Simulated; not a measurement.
# RbBr (Pm-3m): from the cell to its phonons, part 3 of 3

Wanted: phonon frequencies of RbBr (Pm-3m) and what follows from them.

DFT LDA, scalar-relativistic, plane waves, PAW; PAW set soft_1.

So far, highest frequency on the path or at a solved wavevector (cm⁻¹): step 6 (phonons on a q mesh) 130. The relaxed cell has a = 3.968 Å (conventional setting).

### Step 7. Finite displacements in a supercell

Finite displacements in a 2×2×2 supercell give force constants from forces alone. They are exact at the wavevectors that the supercell holds, where they check the linear-response result.

input.yaml

```yaml
crystal:
  lattice:
    - [3.9678063062, 0.0, 0.0]
    - [0.0, 3.9678063062, 0.0]
    - [0.0, 0.0, 3.9678063062]
  atoms:
    - { symbol: Rb, position: [0.0, 0.0, 0.0] }
    - { symbol: Br, position: [0.5, 0.5, 0.5] }
kpoints:
  mp_grid: { grid: [8, 8, 8] }
hamiltonian:
  xc: lda
  pseudopotentials: { kind: paw, paw: { folder: soft_1 }, xc_functional: pbe }
scf:
  occupations: { method: fixed }
output:
  eigenvalues: true
phonons:
  method: fd
  supercell: [2, 2, 2]
  temperatures: { t_max: 1000, t_step: 50 }
  qpath:
    path:
      - [[0.0, 0.0, 0.0], [0.0, 0.5, 0.0], [0.5, 0.5, 0.0], [0.0, 0.0, 0.0], [0.5, 0.5, 0.5], [0.0, 0.5, 0.0]]
      - [[0.5, 0.5, 0.5], [0.5, 0.5, 0.0]]
    npoints: 10
  non_analytic_term:
    high_frequency_dielectric_tensor: [[3.1666, 0.0, 0.0], [0.0, 3.1666, 0.0], [0.0, 0.0, 3.1666]]
    born_effective_charges:
      - { species: Rb, tensor: [[1.2285, 0.0, 0.0], [0.0, 1.2285, 0.0], [0.0, 0.0, 1.2285]] }
      - { species: Br, tensor: [[-1.2285, 0.0, 0.0], [0.0, -1.2285, 0.0], [0.0, 0.0, -1.2285]] }
    source: "zone-centre run at this cell"
```

Started as:

```
> dft run input.yaml --threads 4 --pin off --max-ram 10240MiB --backend cpu --events-out ev --progress --plain --runs-dir out
```

Numbers of over 12 decimals in the logs are rounded to 6 here.

The log of the run:

```text
[...]
Crystal: 16 atoms, lattice volume = 499.737 Å³
Basis set: ecut = 420 eV, 9771 PW (Γ)
Bands: 80, of which v1, the nominal top of the filled ones, is band 64 counted from 1 (63 counted from 0)
Symmetry: 384 space group operations
k-points: 10 of 64
[...]
SCF iter   1: F=—  HF=-46945.221876 eV  |F-HF|=—  |Δ(HF+E_count)|=         —  Δρ=4.41e-8  dr2=8.90e-12  ethr=1.00e-12  ⟨swp⟩=3.0  Hψ=2022  notcnv=0
[...]
SCF iter   2: F=-46945.221876 eV  HF=-46945.221876 eV  |F-HF|=0.00e0  |Δ(HF+E_count)|=  1.46e-11  Δρ=1.71e-8  dr2=1.33e-12  ethr=1.00e-12  ⟨swp⟩=3.0  Hψ=2120  notcnv=0
SCF 1 converged in 2 iterations: F = -46945.221876 eV  dr2 = 1.33e-12
[...]
Symmetry: 6 space group operations
k-points: 13 of 64 (time reversal used)
[...]
SCF iter   1: F=—  HF=-46945.221875 eV  |F-HF|=—  |Δ(HF+E_count)|=         —  Δρ=3.34e-5  dr2=1.33e-5  ethr=1.76e-9  ⟨swp⟩=4.1  Hψ=4435  notcnv=0  defer=107
eigensolver tolerance schedule calibrated: the retry pair's looser diagonalisation under-reported the residual by θ = 0.83 (0.13/decade); ethr = c·dr2/N_el runs at the constant in force after the calibration composes with the one it found (an armed cap, an earlier calibration), c = 5.7e-2
[...]
SCF iter   2: F=—  HF=-46945.221871 eV  |F-HF|=—  |Δ(HF+E_count)|=   4.21e-6  Δρ=1.17e-5  dr2=1.76e-6  ethr=1.76e-9  ⟨swp⟩=2.0  Hψ=1678  notcnv=0  defer=107
[...]
SCF iter   6: F=-46945.221870 eV  HF=-46945.221870 eV  |F-HF|=2.18e-11  |Δ(HF+E_count)|=  7.28e-12  Δρ=2.17e-8  dr2=2.55e-12  ethr=1.00e-12  ⟨swp⟩=6.0  Hψ=4822  notcnv=0
SCF 2 converged in 6 iterations: F = -46945.221870 eV  dr2 = 2.55e-12
[...]
SCF iter   6: F=-46945.221870 eV  HF=-46945.221870 eV  |F-HF|=0.00e0  |Δ(HF+E_count)|=    0.00e0  Δρ=1.52e-8  dr2=1.10e-12  ethr=1.00e-12  ⟨swp⟩=6.0  Hψ=4967  notcnv=0
SCF 3 converged in 6 iterations: F = -46945.221870 eV  dr2 = 1.10e-12
SCF converged after 2 iterations
Free energy (F): -46945.221876 eV
[...]
Internal energy: -46945.221876 eV  (E = F + TS)
E sigma→0 (E₀):  -46945.221876 eV
Fermi energy:    3.515085 eV
[...]
--- Band table (eV; the first three rows and the last of 10) ---
  k-point 0: bands = [... 60 lower, 3.3604, 3.5151, 3.5151, 3.5151, 7.6259, 8.5398, 8.5398, 8.5398, ... 12 higher]
  k-point 1: bands = [... 60 lower, 3.3396, 3.3396, 3.4669, 3.4669, 8.0855, 8.7947, 8.8252, 8.8252, ... 12 higher]
  k-point 2: bands = [... 60 lower, 3.3560, 3.3560, 3.3560, 3.3560, 9.0735, 9.0735, 9.1731, 9.1731, ... 12 higher]
  k-point 9: bands = [... 60 lower, 2.5794, 2.5794, 2.5794, 2.5794, 10.6997, 10.6997, 10.6997, 10.6997, ... 12 higher]
--- Phonons: 2 displaced members + reference (amplitude 0.0025 Å, Σ member SCF iterations 12) ---
  symmetry images taken by strict's conditions (phonons.symmetry_images: auto; settled by no image being taken that strict refuses)
  ASR residual: 2.509e-4 → 0.000e0 eV/Å²; symmetrization residual: 1.588e-5 eV/Å²
  largest component of a force at the reference: 4.8e-29 eV/Å
  ASR residual per site (eV/Å²): 6.05e-6 2.51e-4
  Γ frequencies (cm⁻¹): 0.00 0.00 0.00 88.58 88.58 88.58
[...]
```

It took 22 s on 4 threads of Arm Neoverse V1, shared host; peak memory 1.2 GiB.

Numbers from this step:

```
atoms in the supercell               : 16
sum-rule residual before enforcement : 2.51e-4 eV/Å²
```

Interpolated from a 2×2×2 supercell, rough between the solved points, with the LO-TO term (at Γ the limit along the path; where Γ stands inside the path, tables give the limit on arrival). Phonon branches along the path, in cm⁻¹:

| point | branch 1 | branch 2 | branch 3 | branch 4 | branch 5 | branch 6 |
| --- | --- | --- | --- | --- | --- | --- |
| Γ | 0 | 0 | 0 | 89 | 89 | 130 |
| halfway | 32 | 32 | 61 | 82 | 82 | 125 |
| X | 58 | 58 | 65 | 65 | 104 | 105 |
| halfway | 56 | 62 | 66 | 72 | 99 | 102 |
| M | 54 | 59 | 65 | 65 | 105 | 105 |
| halfway | 41 | 46 | 75 | 76 | 98 | 104 |
| Γ | 0 | 0 | 0 | 89 | 89 | 130 |
| halfway | 53 | 53 | 82 | 91 | 91 | 91 |
| R | 80 | 80 | 80 | 92 | 92 | 92 |
| halfway | 65 | 68 | 70 | 77 | 96 | 100 |
| X | 58 | 58 | 65 | 65 | 104 | 105 |
| jump to R | 80 | 80 | 80 | 92 | 92 | 92 |
| halfway | 68 | 70 | 70 | 77 | 100 | 100 |
| M | 54 | 59 | 65 | 65 | 105 | 105 |

The phonon branches as a text plot (rows in cm⁻¹):

```
    127 |****                   ****
    122 |    *                 *    *
    117 |     *
    111 |      *              *      **
    106 |       **    ****   *                          **    ***
    100 |         ****   *****         *          *******   **
     95 |      *          *** **         *****  ******    **
     89 |**                     ******************        *
     84 |  **             ***  **       *         *        **
     79 |    **              **          **  ***** **     *  *
     73 |    **    **    *   *         *   **    *** *     **
     68 |      * ** *** * ***              *      *******    ***
     62 |   *   ****** ***    *          **         **** *    ***
     57 |      ********** *          **                ***     **
     51 |             *******  *        *
     46 |     *            ***         *
     41 |    *               **     *
     35 |  *                  * *    **
     30 |   *                  *
     24 | *                    *    *
     19 |  *                    ** *
     14 |**                        *
      8 |*                       *
      3 |                         *
         Γ      X      M          Γ            R        X|R     M
```

Tetrahedra on a 16×16×16 mesh, mean over bins of 1 cm-1. Interpolated from a 2×2×2 supercell, rough between the solved points. Phonon density of states against wavenumber; read off at these points:

| wavenumber (cm⁻¹) | phonon density of states (1/cm⁻¹/cell) |
| --- | --- |
| 5.0 | 1.5e-4 |
| 10.0 | 9.0e-4 |
| 15.0 | 0.00225 |
| 20.0 | 0.00450 |
| 25.0 | 0.00734 |
| 30.0 | 0.0114 |
| 35.0 | 0.0168 |
| 40.0 | 0.0240 |
| 45.0 | 0.0339 |
| 50.0 | 0.0494 |
| 55.0 | 0.0918 |
| 60.0 | 0.0836 |
| 65.0 | 0.114 |
| 70.0 | 0.120 |
| 72.5 | 0.136 |
| 75.0 | 0.107 |
| 80.0 | 0.0837 |
| 85.0 | 0.0685 |
| 90.0 | 0.0618 |
| 95.0 | 0.0968 |
| 100.0 | 0.113 |
| 102.5 | 0.149 |
| 105.0 | 0.0405 |
| 110.0 | 0.0190 |
| 115.0 | 0.0136 |
| 120.0 | 0.0101 |
| 125.0 | 0.00661 |
| 130.0 | 3.3e-4 |

At Γ the two methods differ by at most 0.0 cm⁻¹.

### Step 8. Summary of results

* space group after relaxation (within 0.01 Å): Pm-3m
* volume per atom: 31.2 Å³
* gap on the k-mesh: 4.11 eV
* highest optical mode at the zone centre (no LO-TO term): 88.6 cm⁻¹
* top of the zone-centre spectrum with the field: 130 cm⁻¹
* lowest optical zone-centre mode: 88.6 cm⁻¹
* mean high-frequency dielectric constant: 3.17
* mean static dielectric constant: 6.84
* largest Born charge (third of the trace): 1.23 e
* lowest mode on the q mesh (acoustic modes at Γ apart): 32.6 cm⁻¹
* highest frequency on the path or at a solved wavevector: 130 cm⁻¹
* zero-point energy per atom: 14.2 meV
* heat capacity at 300 K: 24.6 J/(mol atoms K)
* vibrational entropy at 300 K: 51.2 J/(mol atoms K)
* Debye temperature (second moment): 147 K
* imaginary modes on the 4×4×4 q mesh: none

The structure is a minimum as far as tested: no mode is imaginary at the 10 irreducible wavevectors of the 4×4×4 mesh, and the softest away from the acoustic zeros lies at 33 cm⁻¹. Without the field, the optical modes at Γ form one degenerate level at 89 cm⁻¹. With the macroscopic field of the longitudinal modes the top of the zone-centre spectrum lies at 130 cm⁻¹, against 89 cm⁻¹ without it. Lattice motion raises the mean dielectric constant from 3.167 to 6.836. The strongest infrared line is at 89 cm⁻¹. Finite displacements and linear response differ by 0.0 cm⁻¹ in the highest zone-centre mode. The PAW files were made for PBE and serve the other functionals too. These are harmonic frequencies at zero temperature: anharmonic shifts, linewidths and thermal expansion are left out.

[Logs are printed without paths, hosts, clocks, repeated set-up lines and the standing remarks that a program may print on its own settings, such as how far it seeks lower states.]

[Hosts, paths, dates, database ids (printed as entryN), source tags and the programs' standing remarks are cut or masked in the printed files.]
